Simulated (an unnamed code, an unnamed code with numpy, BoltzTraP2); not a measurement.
# RbCl: polar coupling, polarons and model mobilities

Wanted: Fröhlich constants, polaron energies and a first estimate of mobilities in RbCl. The cell was relaxed beforehand at this level; its volume lies 11.1 % under that of the starting entry.

Calculated with the unnamed code; DFT LDA, scalar-relativistic, plane waves, PAW.

Most raw output is cut from this account.

## 1. The starting structure

Symmetry: Pm-3m, No. 221, cubic system. The conventional cell has a = 3.785 Å, b = 3.785 Å, c = 3.785 Å, α = 90.00°, β = 90.00°, γ = 90.00°. Rb has 8 Cl at 3.28 Å nearest. Cl has 8 Rb at 3.28 Å nearest. Farther neighbours and most contacts between anions are not listed.

## 2. Tight relaxation

The runs that follow take small differences, which need a base closer to rest than an ordinary relaxation gives.

Contents of input.yaml:

```yaml
crystal:
  lattice:
    - [3.7846844794, 0.0, 0.0]
    - [0.0, 3.7846844794, 0.0]
    - [0.0, 0.0, 3.7846844794]
  atoms:
    - { symbol: Rb, position: [0.0, 0.0, 0.0] }
    - { symbol: Cl, position: [0.5, 0.5, 0.5] }
kpoints:
  mp_grid: { grid: [6, 6, 6] }
hamiltonian:
  xc: lda
scf:
  occupations: { method: fixed }
output:
  forces: true
  stress: true
  eigenvalues: true
relax:
  adjacent_minimum: "off"
  f_tol: 0.001
  max_steps: 60
  cell: { stress_tol: 0.01 }
```

Run with:

```bash
$ dft run input.yaml --threads 2 --pin off --max-ram 5120MiB --backend cpu --events-out ev --progress --plain --runs-dir out
```

Run time: 1 s. Hardware: 2 threads of Arm Neoverse V2, shared host; peak memory 0.28 GiB; 1.8 s of CPU time.

Little changed from the start: no atom moved by 0.005 Å and no cell edge by 0.1 %.

This step gave:

| Property | Result |
| --- | --- |
| free energy | -4218.7514 eV |
| pressure | 0.007741 GPa |
| energy per atom | -2109.3757 eV |
| volume per atom | 27.11 Å³ |
| VBM k | 0, -0.5, -0.5 |
| CBM k | 0, 0, 0 |
| gap on the ground-state mesh | 5.103 eV |
| direct gap on the ground-state mesh | 5.175 eV |

## 3. Effective masses

Central differences along 13 directions give the curvature at each extremum. Two step lengths are used, which the caption names.

input.yaml, the sections that differ from step 2:

```yaml
scf:
  occupations: { method: gaussian, width: 0.01 }
  n_extra_bands: 8
output:
  eigenvalues: true
  eigenstates:
    kpoints:
      - [0.0, 0.0, 0.0]
      - [0.00481881, 0.0, 0.0]
      - [0.0, 0.00481881, 0.0]
      - [0.0, 0.0, 0.00481881]
      - [0.003407413, 0.003407413, 0.0]
      - [0.003407413, -0.003407413, 0.0]
      - [0.003407413, 0.0, 0.003407413]
      - [0.003407413, 0.0, -0.003407413]
      [... 204 more points cut here ...]
checkpoint:
  read: start.run
  write: ck
  compress: false
  write_wavefunctions: false
  write_every: 100000
# crystal, kpoints, hamiltonian: as in step 2
# relax: removed
```

The job ended after 3.4 s (2 threads; peak memory 0.32 GiB; 6.6 s of CPU time).

This step gave:

* gap: 5.103 eV
* least direct gap at the extrema: 5.175 eV

Principal masses from central differences at 0.008 and 0.03 1/Å; none where several bands meet, where no mass tensor could be fitted or where the gap at the point is too small for a parabola. Band extrema:

| band | point | k1 | k2 | k3 | valleys in the zone | degeneracy | E - E_VBM (eV) | direct gap there (eV) | m1 (m_e) | m2 (m_e) | m3 (m_e) | DOS mass of one valley (m_e) | conductivity mass (m_e) | non-parabolicity (1/eV) |
| --- | --- | --- | --- | --- | --- | --- | --- | --- | --- | --- | --- | --- | --- | --- |
| conduction | Γ | 0 | 0 | 0 | 1 | 1 | 5.103 | 5.175 | 0.34 | 0.34 | 0.34 | 0.34 | 0.34 | - |
| conduction | M | 0 | -0.5 | -0.5 | 3 | 1 | 5.944 | 5.944 | 0.378 | 0.603 | 0.603 | 0.516 | 0.503 | - |
| valence | M | 0 | -0.5 | -0.5 | 3 | 1 | 0 | 5.944 | 0.515 | 3.66 | 3.66 | 1.9 | 1.2 | - |
| valence | Γ | 0 | 0 | 0 | 1 | 3 | -0.0719 | 5.175 | - | - | - | - | - | - |

The refined gap is 5.103 eV, within a few meV of the value on the ground-state mesh.

## 4. Deformation potentials

Levels of different cells share no zero. Differences between bands need none; single edges are taken against the potential at the nuclei and a deep semicore band.

This step: DFT LDA, scalar-relativistic, plane waves, PAW (unnamed code with numpy post-processing).

Numbers from this step:

| Quantity | Value |
| --- | --- |
| bulk modulus | 26.9 GPa |
| conduction volume potential | -3.906 eV, from the deepest semicore band |
| valence volume potential | 1.561 eV, from the deepest semicore band |
| C11 | 52.6 GPa |
| C12 | 14.1 GPa |
| C44 | 13.4 GPa |
| volume deformation potential of the gap | -5.467 eV, dE_gap/dlnV |
| pressure coefficient of the gap | 203.1 meV/GPa |

Central differences at +-0.005; hydro per unit volume strain; trig: xy = yz = xz; mean over a degenerate set; potential at the nuclei: smooth potential under a Gaussian of 0.2 Å, mean over atoms; neither reference gives absolute potentials. Deformation, by row:

| strain | band | point | kx (Å⁻¹) | ky (Å⁻¹) | kz (Å⁻¹) | dE/d(strain), from the electrostatic potential at the nuclei (eV) | the same from the deepest semicore band (eV) | lowest branch less the mean (eV) | highest branch less the mean (eV) |
| --- | --- | --- | --- | --- | --- | --- | --- | --- | --- |
| hydro | conduction | Γ | 0 | 0 | 0 | -4.673 | -3.906 | - | - |
| hydro | valence | M | 0 | -0.83 | -0.83 | 0.794 | 1.561 | - | - |
| zz | conduction | Γ | 0 | 0 | 0 | -4.674 | -3.903 | - | - |
| zz | valence | M | 0 | -0.83 | -0.83 | 2.342 | 3.113 | - | - |
| zz | valence | M | -0.83 | -0.83 | 0 | -2.315 | -1.544 | - | - |
| trig | conduction | Γ | 0 | 0 | 0 | 0.007 | 0.009 | - | - |
| trig | valence | M | 0 | -0.83 | -0.83 | -0.005 | -0.003 | - | - |

One per cent more volume, by uniform scaling, moves the gap of 5.10 eV by -55 meV.

## 5. Zone-centre phonons and dielectric response

The response to fields and displacements at Γ gives ε∞, the Born charges and the optical modes.

This step: DFT LDA, scalar-relativistic, plane waves, PAW (unnamed code).

input.yaml, the sections that differ from step 3:

```yaml
scf:
  occupations: { method: fixed }
output:
  eigenvalues: true
phonons:
  method: dfpt
  dielectric: true
  rigid_motions: translations
# crystal, kpoints, hamiltonian: as in step 3
# checkpoint: removed
```

The job ended after 7.5 s (2 threads; peak memory 0.39 GiB).

This step gave:

| Item | Value |
| --- | --- |
| Γ frequencies | 0, 0, 0, 120.1, 120.1, 120.1 cm⁻¹ (negative: imaginary), no LO-TO term |
| point group | m-3m |

ε∞:

```
2.90 0.00 0.00
0.00 2.90 0.00
0.00 0.00 2.90
```

ε₀ (ions relaxed, fixed cell):

```
6.73 0.00 0.00
0.00 6.73 0.00
0.00 0.00 6.73
```

Born charge (rows field, columns displacement) (e), principal values of the symmetric part by kind of site:

| atom | atoms with these values | low | middle | high | mean |
| --- | --- | --- | --- | --- | --- |
| Rb1 | 1 | 1.23 | 1.23 | 1.23 | 1.23 |
| Cl2 | 1 | -1.23 | -1.23 | -1.23 | -1.23 |

In full for Rb1:

```
1.23 0.00 0.00
0.00 1.23 0.00
0.00 0.00 1.23
```

Transverse modes. Lines of the infrared spectrum (strongest = 100):

| position (cm⁻¹) | label | IR intensity ((D/A)^2/amu), degenerate modes summed, relative |
| --- | --- | --- |
| 120 | T1u | 100 |

No LO-TO term; unit eigenvectors of the mass-weighted matrix. The modes at Γ (shares of kinetic energy by element, %):

| mode | frequency (cm⁻¹) | symmetry | Rb % | Cl % |
| --- | --- | --- | --- | --- |
| 1 | 0.0 | T1u | 71 | 29 |
| 2 | 0.0 | T1u | 71 | 29 |
| 3 | 0.0 | T1u | 71 | 29 |
| 4 | 120.1 | T1u | 29 | 71 |
| 5 | 120.1 | T1u | 29 | 71 |
| 6 | 120.1 | T1u | 29 | 71 |

Displacements in mode 5 (120.1 cm⁻¹), the largest set to 1:
```
Rb1  0.00  0.00 -0.41
Cl2  0.00  0.00  1.00
```

The ions raise the dielectric constant from 2.90 to 6.73, as means over the axes. At Γ itself the modes leave out the LO-TO term; with it the longitudinal polar modes lie above their transverse partners.

## 6. Polaron and mobility models

The masses and dielectric data now enter closed formulas: Feynman's polaron for polar coupling, and, with the potentials and the stiffness, relaxation times for acoustic, polar and impurity scattering.

This step: DFT LDA, scalar-relativistic, plane waves, PAW (unnamed code with numpy post-processing).

This step gave:

```
electron hydrogenic level : 102 meV, effective-mass donor or acceptor, conductivity mass and static constant
electron bohr radius      : 10.5 Å
```

Parabolic valleys; elastic rates added, polar scattering with in-scattering (Rode's ladder). Electrons at 300 K, model:

| n = N_ionised (cm^-3) | mobility (cm²/Vs) | \|S\| (uV/K) | conductivity (S/cm) | power factor (uW/cm K²) |
| --- | --- | --- | --- | --- |
| 1.00e15 | 42.5 | 947 | 0.0068 | 0.00611 |
| 1.00e16 | 42.2 | 750 | 0.0675 | 0.038 |
| 1.00e17 | 40.7 | 555 | 0.652 | 0.201 |
| 1.00e18 | 37.3 | 367 | 5.97 | 0.803 |
| 1.00e19 | 36.2 | 187 | 58 | 2.02 |
| 1.00e20 | 40.7 | 58 | 652 | 2.19 |

Isotropic Froehlich model, one effective LO mode; binding, v, w, mass and radius near 0 K, while the mobility takes v and w at 300 K. Polarons, by row:

| carrier | Froehlich alpha | alpha hw (meV) | Feynman binding energy (meV) | v | w | model mass v²/w² (band masses) | radius (Å) | Hellwarth mobility at 300 K (cm²/Vs) |
| --- | --- | --- | --- | --- | --- | --- | --- | --- |
| electron | 2.8 | 63.4 | 66.4 | 3.34 | 2.54 | 1.73 | 32.4 | 24.3 |
| hole | 6.62 | 150 | 173 | 5.37 | 1.65 | 10.6 | 7.38 | 1.12 |

300 K, model. Mobility, electron, mobility against carriers:

| carriers (cm^-3) | mobility, electron, mobility (cm²/Vs) |
| --- | --- |
| 1.0e15 | 42.5 |
| 1.0e16 | 42.2 |
| 1.0e17 | 40.7 |
| 1.0e18 | 37.3 |
| 1.0e19 | 36.2 |
| 1.0e20 | 40.7 |

Models at n = N_ionised = 1e16 cm^-3; no intervalley or optical deformation scattering. Table of electron mobility by temperature; values in cm²/Vs:

| temperature (K) | Hellwarth polaron | acoustic | polar optical | impurity | total |
| --- | --- | --- | --- | --- | --- |
| 100 | 82.3 | 14700 | 345 | 5330 | 282 |
| 150 | 43.6 | 8030 | 120 | 8370 | 111 |
| 200 | 32.4 | 5220 | 70.7 | 11700 | 67.9 |
| 300 | 24.3 | 2840 | 43.3 | 18900 | 42.2 |
| 400 | 20.8 | 1840 | 34.3 | 26900 | 33.4 |
| 500 | 18.8 | 1320 | 29.7 | 35500 | 28.7 |
| 700 | 16.3 | 797 | 24.6 | 54300 | 23.6 |

Models at n = N_ionised = 1e16 cm^-3; no intervalley or optical deformation scattering. The hole mobility, Hellwarth polaron by temperature:

| temperature (K) | hole mobility, Hellwarth polaron (cm²/Vs) |
| --- | --- |
| 100 | 3.56 |
| 150 | 1.68 |
| 200 | 1.28 |
| 300 | 1.12 |
| 400 | 1.1 |
| 500 | 1.09 |
| 700 | 1.08 |

Formulas: α = (e²/4πε₀ħ)(1/ε∞ − 1/ε₀)√(m/2ħω) with the density-of-states mass of one valley; Feynman's variational v and w at temperature (Ōsaka), with Hellwarth's mobility on the conductivity mass; acoustic rate ∝ D² kT g(E)/C; Brooks–Herring impurities; elastic rates added at each energy, and the polar term solved with its in-scattering on Rode's ladder of energies E ± ħω; hydrogenic level 13.6 eV · m/ε₀² on the conductivity mass. The relaxation-time rows were computed again from the same inputs, since a first pass had left out the in-scattering and read low.

The models took:

| Item | Value |
| --- | --- |
| masses from | DFT LDA, scalar-relativistic, plane waves, PAW  |
| coupling from | DFT LDA, scalar-relativistic, plane waves, PAW  |
| ε∞ | 2.903  |
| ε static | 6.726  |
| LO energy | 22.66 meV, effective (Hellwarth-Biaggio B) |
| longitudinal modulus | 47.9 GPa |
| potential reference | deepest semicore band  |
| electron DOS mass | 0.34 m_e, one valley and band |
| electron conductivity mass | 0.34 m_e |
| electron valleys or bands | 1  |
| electron deformation potential | 3.91 eV (0.5 at least) |
| hole DOS mass | 1.9 m_e, one valley and band |
| hole conductivity mass | 1.2 m_e |
| hole valleys or bands | 3  |

## 7. What came out

- electron polaron: α = 2.8, binding 66.4 meV, Hellwarth mobility (polar modes) 24.3 cm²/Vs at 300 K
- hole polaron: α = 6.62, binding 173 meV, Hellwarth mobility (polar modes) 1.12 cm²/Vs at 300 K
- electron mobility, model, 300 K, 1e17 cm⁻³: 40.7 cm²/Vs
- electron hydrogenic level: 102 meV, effective-mass donor or acceptor, conductivity mass and static constant
- electron bohr radius: 10.5 Å

What this shows: The relaxation-time mobilities include in-scattering, computed again from the inputs after a first pass without it. The electron couples with intermediate strength, and forms a large polaron of raised mass. The hole couples strongly (α over 6): the continuum model fails near the lattice spacing, and a small polaron is likely. No relaxation-time mobility is given for the hole: its polar coupling is too strong for a scattering picture. The continuum model cannot tell whether a carrier traps itself on a few atoms, as holes do in many halides and oxides. Two models stand side by side: the polaron model dresses the carrier and counts polar modes alone, while the relaxation-time model keeps the bare mass and adds acoustic and impurity scattering, so their mobilities need not agree. Hellwarth's formula also reads low where kT is well under the phonon energy, by about 3kT/2ħω. For electrons at 300 K and 1e16 cm⁻³ the polar optical scattering limits the model's mobility. These are closed-form models on parabolic, isotropic bands, good for trends. They leave out intervalley, optical deformation and piezoelectric scattering, so where polar coupling is weak the mobilities can be several times too high, for holes up to ten times. Semilocal functionals usually give gaps that are too small, and light masses that are too light along with them. Spin–orbit coupling is left out, which can shift and split bands of the heavier elements.

[Launcher and loader lines and one remark on files are left out of these logs.]

[Logs are printed without paths, hosts, clocks, repeated set-up lines and the standing remarks that a program may print on its own settings, such as how far it seeks lower states.]

[Hosts, paths, dates, database ids (printed as entryN), source tags and the programs' standing remarks are cut or masked in the printed files.]
